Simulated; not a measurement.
Records of electronic-structure calculations.

```cif
data_limg
_symmetry_space_group_name_H-M 'R-3m:H'
_symmetry_Int_Tables_number 166
_cell_length_a 3.0970
_cell_length_b 3.0970
_cell_length_c 15.0533
_cell_angle_alpha 90.000
_cell_angle_beta 90.000
_cell_angle_gamma 120.000
_cell_volume 125.04
loop_
_atom_site_label
_atom_site_type_symbol
_atom_site_symmetry_multiplicity
_atom_site_Wyckoff_symbol
_atom_site_fract_x
_atom_site_fract_y
_atom_site_fract_z
_atom_site_occupancy
Li1 Li 3 a 0.00000 0.00000 0.00000 1
Mg1 Mg 3 b 0.66667 0.33333 0.83333 1
_calc_subject 'LiMg (R-3m): phonons and vibrational spectra'
_calc_method 'DFT PBEsol, scalar-relativistic, plane waves, norm-conserving pseudopotentials'
_calc_program 'unnamed code'
_calc_settings 'cutoff 1142.88 eV, 15×15×15 k-mesh, Methfessel-Paxton occupations, smearing width 0.15 eV'
_calc_cost '1 run, 3.6 min in all on 4 threads of Arm Neoverse V1, shared host (the runs of this entry)'
_calc_notes 'With no gap, or one that is small against the smearing, the frequencies hang on the k mesh and the smearing, most of all near Kohn anomalies. The phonon runs are without spin polarisation, although the cell has an odd electron count. These are harmonic frequencies at zero temperature: anharmonic shifts, linewidths and thermal expansion are left out.'
_calc_space_group_within_0p01_a 'R-3m'
_calc_volume_per_atom '20.8 Å³'
_calc_electronic_character 'no gap on this mesh'
_calc_highest_optical_mode_at_the_zone_centre_no_lo_to_term '322 cm⁻¹'
_calc_lowest_optical_zone_centre_mode '156 cm⁻¹'
_calc_imaginary_modes_at_gamma_the_only_wavevector_solved 'none'
```

[Logs are printed without paths, hosts, clocks, repeated set-up lines and the standing remarks that a program may print on its own settings, such as how far it seeks lower states.]

[Hosts, paths, dates, database ids (printed as entryN), source tags and the programs' standing remarks are cut or masked in the printed files.]
